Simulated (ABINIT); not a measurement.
# BAs (F-43m): G0W0 in ABINIT against the k mesh, part 2 of 2

How does the gap of BAs (F-43m) converge in the k mesh?

ABINIT 10.8.3; PBE and many-body steps on it, plane waves. Known limits of the many-body steps: not at the basis limit; exchange with frozen shells missing; no spin-orbit coupling.

So far. Step 5 (Empty states on the mesh, 10×10×10 mesh, 78 bands): On this mesh the gap is 1.196 eV. Step 6 (Screening, 4×4×4 mesh, 70 bands, screening to 195.9 eV): Local fields lower ε∞ by 9 %. On a Γ-centred mesh this coarse the value itself is usually too large, while a short band sum pulls it down.

### 8. Screening, 6×6×6 mesh, 70 bands, screening to 195.9 eV

This step: RPA screening on PBE, plane waves, norm-conserving pseudopotentials.

run.abi

```
acell 3*1.0 Angstrom
rprim 
  -0.000000000000 2.388500000000 2.388500000000
  2.388500000000 -0.000000000000 2.388500000000
  2.388500000000 2.388500000000 -0.000000000000
ntypat 2
znucl 5 33
natom 2
typat 1 2
xred 
  0.000000000000 0.000000000000 0.000000000000
  0.250000000000 0.250000000000 0.250000000000
pp_dirpath "pseudos"
pseudos "B.upf, As.upf"
ecut 38
ngkpt 6 6 6
nshiftk 1
shiftk 0 0 0
kptopt 1
chksymbreak 0
istwfk *1
occopt 1
irdwfk 1
optdriver 3
nband 70
ecuteps 7.2
inclvkb 2
awtr 1
symchi 1
indata_prefix "in"
outdata_prefix "out"
tmpdata_prefix "tmp"
```

Command:

```bash
$ OMP_NUM_THREADS=1 mpirun -n 8 abinit run.abi > log
```

Output:

```text
.Version 10.8.3 of ABINIT. v10.8.2 released Aug 2026.

 Symmetries : space group F-4 3 m (#216); Bravais cF (face-center cubic)
[... echo of the input left out ...]
== DATASET  1 ==================================================================
-   mpi_nproc: 8, omp_nthreads: 1 (-1 if OMP is not activated)

--- !DatasetInfo
iteration_state: {dtset: 1, }
dimensions: {natom: 2, nkpt: 16, mband: 70, nsppol: 1, nspinor: 1, nspden: 1, mpw: 2085, }
cutoff_energies: {ecut:  38.0, pawecutdg:  -1.0, }
electrons: {nelect:   1.80000000E+01, charge:   0.00000000E+00, occopt:   1.00000000E+00, tsmear:   1.00000000E-02, }

 SCREENING: Calculation of the susceptibility and dielectric matrices

 Based on a program developped by R.W. Godby, V. Olevano, G. Onida, and L. Reining.
 Incorporated in ABINIT by V. Olevano, G.-M. Rignanese, and M. Torrent.
.Using double precision arithmetic ; gwpc =  8

[... cell and pseudopotentials left out ...]
--------------------------------------------------------------------------------

 ==== K-mesh for the wavefunctions ====
 Number of points in the irreducible wedge :    16
[... list of points left out ...]
 Together with 24 symmetry operations and time-reversal symmetry
 yields   216 points in the full Brillouin Zone.

 ==== Q-mesh for the screening function ====
 Number of points in the irreducible wedge :    16
[... list of points left out ...]
 Together with 24 symmetry operations and time-reversal symmetry
 yields   216 points in the full Brillouin Zone.

 setmesh: FFT mesh size selected  =    25x   25x   25
          total number of points  =        15625

 vcoul_init : cutoff-mode = AUXILIARY_FUNCTION
 q-points for optical limit:   1
     1)      0.000010    0.000020    0.000030

- screening: taking advantage of time-reversal symmetry
- Maximum band index for partially occupied states nbvw = 9
- Remaining bands to be divided among processors   nbcw = 61
- Number of bands treated by each node ~7

 Number of electrons calculated from density =   18.0000; Expected =   18.0000
 average of density, n =  0.097875
 r_s =    1.3461
 omega_plasma =   30.1780 [eV]

 calculating chi0 at frequencies [eV] :
  1    0.000000E+00    0.000000E+00
  2    0.000000E+00    3.017802E+01

--------------------------------------------------------------------------------
  q-point number  1        q = ( 0.000000, 0.000000, 0.000000) [r.l.u.]
--------------------------------------------------------------------------------
[... chi0 elements left out ...]
 For q-point:  0.000010 0.000020 0.000030
  dielectric constant =  10.4619
  dielectric constant without local fields =  11.4668

  Average fulfillment of the sum rule on Im[epsilon] for q-point    1 :     59.75  [%]
[... wings left out ...]
  q-point number  2        q = ( 0.166667, 0.000000, 0.000000) [r.l.u.]
--------------------------------------------------------------------------------
[... chi0 elements left out ...]
  Average fulfillment of the sum rule on Im[epsilon] for q-point    2 :     77.44  [%]

 [... 14 further q-points ...]
```

The job ended after 21 s (8 MPI ranks of AMD EPYC 7B13 (Zen 3), shared host; peak memory 1.3 GiB).

Numbers from this step:

```yaml
eps_infinity_with_local_fields_on_this_mesh_along_the_program_s_q_direction: 10.46
the_same_without_local_fields: 11.47
plasma_frequency: 30.18 eV
plane_waves_in_the_screening_matrix: 169
```

### 9. 6×6×6

The self-energy is evaluated for the states that the input lists, and the levels follow from it, in one-shot runs by the linearised quasiparticle equation.

This step: G0W0 on PBE, plane waves, norm-conserving pseudopotentials.

Changes to run.abi since step 8:

```diff
@@ -23,8 +23,17 @@
 irdwfk 1
-optdriver 3
+optdriver 4
 nband 70
+gwcalctyp 0
+ecutsigx 38
+symsigma 1
+nkptgw 2
+kptgw 
+  0.0000000000 0.0000000000 0.0000000000
+  0.3333333333 0.3333333333 0.0000000000
+bdgw 
+  7 12
+  8 11
 ecuteps 7.2
-inclvkb 2
-awtr 1
-symchi 1
+irdscr 1
+ppmodel 1
 indata_prefix "in"
```

Output:

```text
.Version 10.8.3 of ABINIT. v10.8.2 released Aug 2026.

 Symmetries : space group F-4 3 m (#216); Bravais cF (face-center cubic)
[... echo of the input left out ...]
== DATASET  1 ==================================================================
-   mpi_nproc: 8, omp_nthreads: 1 (-1 if OMP is not activated)

--- !DatasetInfo
iteration_state: {dtset: 1, }
dimensions: {natom: 2, nkpt: 16, mband: 70, nsppol: 1, nspinor: 1, nspden: 1, mpw: 2085, }
cutoff_energies: {ecut:  38.0, pawecutdg:  -1.0, }
electrons: {nelect:   1.80000000E+01, charge:   0.00000000E+00, occopt:   1.00000000E+00, tsmear:   1.00000000E-02, }

 SIGMA: Calculation of the GW corrections

 Based on a program developped by R.W. Godby, V. Olevano, G. Onida, and L. Reining.
 Incorporated in ABINIT by V. Olevano, G.-M. Rignanese, and M. Torrent.
.Using double precision arithmetic ; gwpc =  8

[... cell and pseudopotentials left out ...]
--------------------------------------------------------------------------------

 ==== K-mesh for the wavefunctions ====
 Number of points in the irreducible wedge :    16
[... list of points left out ...]
 Together with 24 symmetry operations and time-reversal symmetry
 yields   216 points in the full Brillouin Zone.

 ==== Q-mesh for screening function ====
 Number of points in the irreducible wedge :    16
[... list of points left out ...]
 Together with 24 symmetry operations and time-reversal symmetry
 yields   216 points in the full Brillouin Zone.

 vcoul_init : cutoff-mode = AUXILIARY_FUNCTION
 q-points for optical limit:   1
     1)      0.000010    0.000020    0.000030
 setmesh: FFT mesh size selected  =    36x   36x   36
          total number of points  =        46656

 Number of electrons calculated from density =   18.0000; Expected =   18.0000
[...]
number of omega for Sigma on real axis              0
 max omega for Sigma on real axis  [eV]           0.00
 zcut for avoiding poles [eV]                     0.10

 EPSILON^-1 parameters (SCR file):
 dimension of the eps^-1 matrix on file            169
 dimension of the eps^-1 matrix used               169
 number of plane-waves for wavefunctions          2085
 number of bands                                    70
 number of q-points in IBZ                          16
 number of frequencies                               2
 number of real frequencies                          1
 number of imag frequencies                          1

 matrix elements of self-energy operator (all in [eV])

 Perturbative Calculation

--- !SelfEnergy_ee
iteration_state: {dtset: 1, }
kpoint     : [   0.000,    0.000,    0.000, ]
spin       : 1
KS_gap     :    3.292
QP_gap     :    4.084
Delta_QP_KS:    0.792
data: !SigmaeeData |
     Band     E0 <VxcDFT>   SigX SigC(E0)      Z dSigC/dE  Sig(E)    E-E0       E
        7   6.564 -13.701 -15.543   0.974   0.805  -0.242 -14.399  -0.698   5.866
        8   6.564 -13.701 -15.543   0.974   0.805  -0.242 -14.399  -0.698   5.866
        9   6.564 -13.701 -15.543   0.974   0.805  -0.242 -14.399  -0.698   5.866
[...]
--- !SelfEnergy_ee
iteration_state: {dtset: 1, }
kpoint     : [   0.333,    0.333,    0.000, ]
spin       : 1
KS_gap     :    4.745
QP_gap     :    5.851
Delta_QP_KS:    1.107
data: !SigmaeeData |
     Band     E0 <VxcDFT>   SigX SigC(E0)      Z dSigC/dE  Sig(E)    E-E0       E
[...]
10   7.859 -11.353  -7.290  -3.883   0.815  -0.227 -11.206   0.147   8.005
       11   9.721 -10.888  -6.139  -4.500   0.814  -0.228 -10.685   0.203   9.924

== END DATASET(S) ==============================================================
================================================================================

 -outvars: echo values of variables after computation  --------
           etotal      0.0000000000E+00
            nband          70
             nkpt          16
          spgroup         216
 [... the other variables as echoed above ...]

 Calculation completed.
```

The job ended after 6.6 s (8 MPI ranks; peak memory 1.2 GiB; 51 s of CPU time).

This step gave:

```yaml
g0w0_gap_on_the_points_computed: 2.139 eV
starting_gap_on_the_mesh: 1.294 eV
k_of_the_valence_top: 0, 0, 0
k_of_the_conduction_bottom: 0.3333, 0.3333, 0
z_at_the_valence_top: 0.805
z_at_the_conduction_bottom: 0.815
least_direct_g0w0_gap_on_the_computed_points: 4.085 eV
```

The gap on the mesh goes from 1.29 eV to 2.14 eV, a correction of +0.84 eV.

### 10. Screening, 8×8×8 mesh, 70 bands, screening to 195.9 eV

This step: RPA screening on PBE, plane waves, norm-conserving pseudopotentials.

Changes to run.abi since step 9:

```diff
@@ -15,3 +15,3 @@
 ecut 38
-ngkpt 6 6 6
+ngkpt 8 8 8
 nshiftk 1
@@ -23,17 +23,8 @@
 irdwfk 1
-optdriver 4
+optdriver 3
 nband 70
-gwcalctyp 0
-ecutsigx 38
-symsigma 1
-nkptgw 2
-kptgw 
-  0.0000000000 0.0000000000 0.0000000000
-  0.3333333333 0.3333333333 0.0000000000
-bdgw 
-  7 12
-  8 11
 ecuteps 7.2
-irdscr 1
-ppmodel 1
+inclvkb 2
+awtr 1
+symchi 1
 indata_prefix "in"
```

Output:

```text
.Version 10.8.3 of ABINIT. v10.8.2 released Aug 2026.

 Symmetries : space group F-4 3 m (#216); Bravais cF (face-center cubic)
[... echo of the input left out ...]
== DATASET  1 ==================================================================
-   mpi_nproc: 8, omp_nthreads: 1 (-1 if OMP is not activated)

--- !DatasetInfo
iteration_state: {dtset: 1, }
dimensions: {natom: 2, nkpt: 29, mband: 70, nsppol: 1, nspinor: 1, nspden: 1, mpw: 2085, }
cutoff_energies: {ecut:  38.0, pawecutdg:  -1.0, }
[...]
--------------------------------------------------------------------------------
[... chi0 elements left out ...]
 For q-point:  0.000010 0.000020 0.000030
  dielectric constant =   9.4828
  dielectric constant without local fields =  10.4275

  Average fulfillment of the sum rule on Im[epsilon] for q-point    1 :     59.70  [%]
[... wings left out ...]
  q-point number  2        q = ( 0.125000, 0.000000, 0.000000) [r.l.u.]
--------------------------------------------------------------------------------
[... chi0 elements left out ...]
  Average fulfillment of the sum rule on Im[epsilon] for q-point    2 :     78.92  [%]

 [... 27 further q-points ...]
```

It took 86 s on 8 MPI ranks; peak memory 1.9 GiB; 12 min of CPU time.

Numbers from this step:

| Item | Value |
| --- | --- |
| ε∞ with local fields, on this mesh, along the program's q direction | 9.483 |
| the same without local fields | 10.43 |
| plasma frequency | 30.18 eV |
| plane waves in the screening matrix | 169 |

### 11. 8×8×8

This step: G0W0 on PBE, plane waves, norm-conserving pseudopotentials.

Changes to run.abi since step 10:

```diff
@@ -23,8 +23,17 @@
 irdwfk 1
-optdriver 3
+optdriver 4
 nband 70
+gwcalctyp 0
+ecutsigx 38
+symsigma 1
+nkptgw 2
+kptgw 
+  0.0000000000 0.0000000000 0.0000000000
+  0.3750000000 0.3750000000 0.0000000000
+bdgw 
+  7 12
+  8 11
 ecuteps 7.2
-inclvkb 2
-awtr 1
-symchi 1
+irdscr 1
+ppmodel 1
 indata_prefix "in"
```

Output:

```text
.Version 10.8.3 of ABINIT. v10.8.2 released Aug 2026.

 Symmetries : space group F-4 3 m (#216); Bravais cF (face-center cubic)
[... echo of the input left out ...]
== DATASET  1 ==================================================================
-   mpi_nproc: 8, omp_nthreads: 1 (-1 if OMP is not activated)

--- !DatasetInfo
iteration_state: {dtset: 1, }
dimensions: {natom: 2, nkpt: 29, mband: 70, nsppol: 1, nspinor: 1, nspden: 1, mpw: 2085, }
cutoff_energies: {ecut:  38.0, pawecutdg:  -1.0, }
[...]
Band     E0 <VxcDFT>   SigX SigC(E0)      Z dSigC/dE  Sig(E)    E-E0       E
[...]
10   7.774 -11.252  -7.224  -3.853   0.816  -0.225 -11.109   0.143   7.916
       11   9.141 -10.852  -6.298  -4.325   0.816  -0.225 -10.665   0.188   9.328

== END DATASET(S) ==============================================================
================================================================================

 -outvars: echo values of variables after computation  --------
           etotal      0.0000000000E+00
            nband          70
             nkpt          29
          spgroup         216
 [... the other variables as echoed above ...]

 Calculation completed.
```

Wall time 11 s (8 MPI ranks); peak memory 1.8 GiB.

Numbers from this step:

- G0W0 gap on the points computed: 2.056 eV
- starting gap on the mesh: 1.209 eV
- k of the valence top: 0, 0, 0
- k of the conduction bottom: 0.375, 0.375, 0
- least direct G0W0 gap on the computed points: 4.087 eV

Against the run before, the gap moves by −0.083 eV.

### 12. Screening, 10×10×10 mesh, 70 bands, screening to 195.9 eV

This step: RPA screening on PBE, plane waves, norm-conserving pseudopotentials.

Changes to run.abi since step 11:

```diff
@@ -15,3 +15,3 @@
 ecut 38
-ngkpt 8 8 8
+ngkpt 10 10 10
 nshiftk 1
@@ -23,17 +23,8 @@
 irdwfk 1
-optdriver 4
+optdriver 3
 nband 70
-gwcalctyp 0
-ecutsigx 38
-symsigma 1
-nkptgw 2
-kptgw 
-  0.0000000000 0.0000000000 0.0000000000
-  0.3750000000 0.3750000000 0.0000000000
-bdgw 
-  7 12
-  8 11
 ecuteps 7.2
-irdscr 1
-ppmodel 1
+inclvkb 2
+awtr 1
+symchi 1
 indata_prefix "in"
```

Output:

```text
.Version 10.8.3 of ABINIT. v10.8.2 released Aug 2026.

 Symmetries : space group F-4 3 m (#216); Bravais cF (face-center cubic)
[... echo of the input left out ...]
== DATASET  1 ==================================================================
-   mpi_nproc: 8, omp_nthreads: 1 (-1 if OMP is not activated)

--- !DatasetInfo
iteration_state: {dtset: 1, }
dimensions: {natom: 2, nkpt: 47, mband: 70, nsppol: 1, nspinor: 1, nspden: 1, mpw: 2085, }
cutoff_energies: {ecut:  38.0, pawecutdg:  -1.0, }
[...]
--------------------------------------------------------------------------------
[... chi0 elements left out ...]
 For q-point:  0.000010 0.000020 0.000030
  dielectric constant =   9.2000
  dielectric constant without local fields =  10.1311

  Average fulfillment of the sum rule on Im[epsilon] for q-point    1 :     59.76  [%]
[... wings left out ...]
  q-point number  2        q = ( 0.100000, 0.000000, 0.000000) [r.l.u.]
--------------------------------------------------------------------------------
[... chi0 elements left out ...]
  Average fulfillment of the sum rule on Im[epsilon] for q-point    2 :     79.81  [%]

 [... 45 further q-points ...]
```

Elapsed: 5.1 min, on 8 MPI ranks; peak memory 3 GiB.

Numbers from this step:

```
ε∞ with local fields, on this mesh, along the program's q direction : 9.2
the same without local fields                                       : 10.13
plasma frequency                                                    : 30.18 eV
plane waves in the screening matrix                                 : 169
```

### 13. 10×10×10

This step: G0W0 on PBE, plane waves, norm-conserving pseudopotentials.

Changes to run.abi since step 12:

```diff
@@ -23,8 +23,17 @@
 irdwfk 1
-optdriver 3
+optdriver 4
 nband 70
+gwcalctyp 0
+ecutsigx 38
+symsigma 1
+nkptgw 2
+kptgw 
+  0.0000000000 0.0000000000 0.0000000000
+  0.4000000000 0.4000000000 0.0000000000
+bdgw 
+  7 12
+  8 11
 ecuteps 7.2
-inclvkb 2
-awtr 1
-symchi 1
+irdscr 1
+ppmodel 1
 indata_prefix "in"
```

Output:

```text
.Version 10.8.3 of ABINIT. v10.8.2 released Aug 2026.

 Symmetries : space group F-4 3 m (#216); Bravais cF (face-center cubic)
[... echo of the input left out ...]
== DATASET  1 ==================================================================
-   mpi_nproc: 8, omp_nthreads: 1 (-1 if OMP is not activated)

--- !DatasetInfo
iteration_state: {dtset: 1, }
dimensions: {natom: 2, nkpt: 47, mband: 70, nsppol: 1, nspinor: 1, nspden: 1, mpw: 2085, }
cutoff_energies: {ecut:  38.0, pawecutdg:  -1.0, }
[...]
Band     E0 <VxcDFT>   SigX SigC(E0)      Z dSigC/dE  Sig(E)    E-E0       E
[...]
10   7.760 -11.194  -7.163  -3.857   0.816  -0.225 -11.052   0.142   7.902
       11   8.842 -10.858  -6.402  -4.236   0.817  -0.224 -10.679   0.179   9.021

== END DATASET(S) ==============================================================
================================================================================

 -outvars: echo values of variables after computation  --------
           etotal      0.0000000000E+00
            nband          70
             nkpt          47
          spgroup         216
 [... the other variables as echoed above ...]

 Calculation completed.
```

The job ended after 18 s (8 MPI ranks; peak memory 2.6 GiB; 2.3 min of CPU time).

Numbers from this step:

```
G0W0 gap on the points computed              : 2.042 eV
starting gap on the mesh                     : 1.196 eV
k of the valence top                         : 0, 0, 0
k of the conduction bottom                   : 0.4, 0.4, 0
least direct G0W0 gap on the computed points : 4.085 eV
```

Against the run before, the gap moves by −0.014 eV.

### 14. The runs together

Times are wall times on 8 MPI ranks of AMD EPYC 7B13 (Zen 3), shared host, good to a factor of about two. A run's time includes the screening step that it read.

| run | mesh | bands | screening cutoff (eV) | DFT gap (eV) | gap on the mesh (eV) | direct (eV) | ε∞ used | time |
| --- | --- | --- | --- | --- | --- | --- | --- | --- |
| 4×4×4 | 4×4×4 | 70 | 195.9 | 1.454 | 2.257 | 4.069 | 13.93 | 9.1 s |
| 6×6×6 | 6×6×6 | 70 | 195.9 | 1.294 | 2.139 | 4.085 | 10.46 | 27 s |
| 8×8×8 | 8×8×8 | 70 | 195.9 | 1.209 | 2.056 | 4.087 | 9.48 | 98 s |
| 10×10×10 | 10×10×10 | 70 | 195.9 | 1.196 | 2.042 | 4.085 | 9.20 | 5.4 min |

### 15. Summary of results

```json
{
  "4×4×4": "2.257 eV",
  "6×6×6": "2.139 eV",
  "8×8×8": "2.056 eV",
  "10×10×10": "2.042 eV",
  "known limits": "not at the basis limit; exchange with frozen shells missing; no spin-orbit coupling; coarse k mesh"
}
```

What this shows: The setting moved: k mesh. From 4×4×4 to 10×10×10 the gap moves by −0.22 eV, for 36 times the time. The last step still moves it by −0.014 eV. Bands and screening cutoff are coupled, so a series along one setting does not show full convergence. Bands and cutoff are finite, so the gap is not at the basis limit. The miss can reach some tenths of an eV and take either sign; the mesh is an error of its own. In the G0W0 runs levels were corrected at 2 k points alone, so a gap called «on the mesh» is the least over those, and an edge elsewhere would be missed. The 4×4×4 mesh is coarse for this cell, which bears on the long-range parts of exchange and screening. The norm-conserving file of at least one element keeps a d shell over frozen s and p shells of the same row. Exchange with those shells is missing from the self-energy, an error of 0.3 to 0.9 eV in cases checked, whose sign depends on which edge lies on those atoms. The many-body steps are scalar-relativistic: spin-orbit coupling is not in them.

[Paths, hosts, dates, memory and timing lines, banners, echoed tables and standing remarks are left out of the program output.]

[Logs are printed without paths, hosts, clocks, repeated set-up lines and the standing remarks that a program may print on its own settings, such as how far it seeks lower states.]

[Runs of the session that timed out or met a known fault of the program may be left out.]

[Hosts, paths, dates, database ids (printed as entryN), source tags and the programs' standing remarks are cut or masked in the printed files.]

[G0W0 gaps are taken among the corrected bands and points alone; a level outside them can change the order at an edge.]

[Where the unnamed code stands beside ABINIT at settings called matched, ABINIT's density can come from a denser mesh and the files from another edition; pairs whose starting gaps differed by over 0.03 eV were left out, so agreement reads better than it is.]
